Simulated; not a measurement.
Two G0W0 runs on BaTiO3 (Barioperovskite).

The structure is orthorhombic, space group Amm2 (No. 38). The conventional cell has a = 3.986 Å, b = 5.674 Å, c = 5.690 Å, α = 90.00°, β = 90.00°, γ = 90.00°. Nearest to Ba lie 12 O at 2.77 to 2.92 Å. Nearest to Ti lie 6 O at 1.93 to 2.09 Å. Nearest to O lie 2 Ti at 2.00 Å and 4 Ba at 2.77 to 2.92 Å. Nearest to O lie 2 Ti at 1.93 to 2.09 Å and 4 Ba at 2.81 to 2.84 Å. Farther neighbours and most contacts between anions are not listed.

```
Ba Ti O
1.0
     3.98550    0.00000    0.00000
     0.00000    2.83690    2.84515
     0.00000   -2.83690    2.84515
Ba Ti O
1 1 3
Direct
  0.00000 0.00000 0.00000
  0.50000 0.51240 0.51240
  0.00000 0.48740 0.48740
  0.50000 0.50524 0.99184
  0.50000 0.99184 0.50524
```

The cell and positions come from the Crystallography Open Database and are kept as given unless a step says otherwise. Spin-orbit coupling is left out unless a run names it.

The first (start LDA, 4×4×4 mesh, 268 empty bands, screening to 150 eV, PAW set soft_1 files; 1 × NVIDIA H100 80GB HBM3 (shared by 3 runs) with 4 threads of AMD EPYC 7R13 (Zen 3), shared host) gave, on its mesh: starting gap 1.82 eV, G0W0 gap 3.42 eV, RPA ε∞ (mean) 6.56, 12 s.

**Question.** The second changes start from LDA to LDA+U(Ti-d,3). What does it give?

It gave: starting gap 2.13 eV, G0W0 gap 3.22 eV, RPA ε∞ (mean) 6.09, 15 s. The G0W0 gap moves by −0.20 eV, +0.31 eV from the start and −0.50 eV from the correction. Σc changes by +0.02 eV at the valence top and +0.01 eV at the conduction bottom, and Σx − Vxc between them by −0.49 eV.

Limits: not at the basis limit; no spin-orbit coupling; coarse k mesh.

[Paths, hosts, dates, memory and timing lines, banners, echoed tables and standing remarks are left out of the program output.]

[Logs are printed without paths, hosts, clocks, repeated set-up lines and the standing remarks that a program may print on its own settings, such as how far it seeks lower states.]

[Runs of the session that timed out or met a known fault of the program may be left out.]

[Cells called generated may have been cut or substituted from an entry of the Crystallography Open Database or the Materials Project.]

[Hosts, paths, dates, database ids (printed as entryN), source tags and the programs' standing remarks are cut or masked in the printed files.]
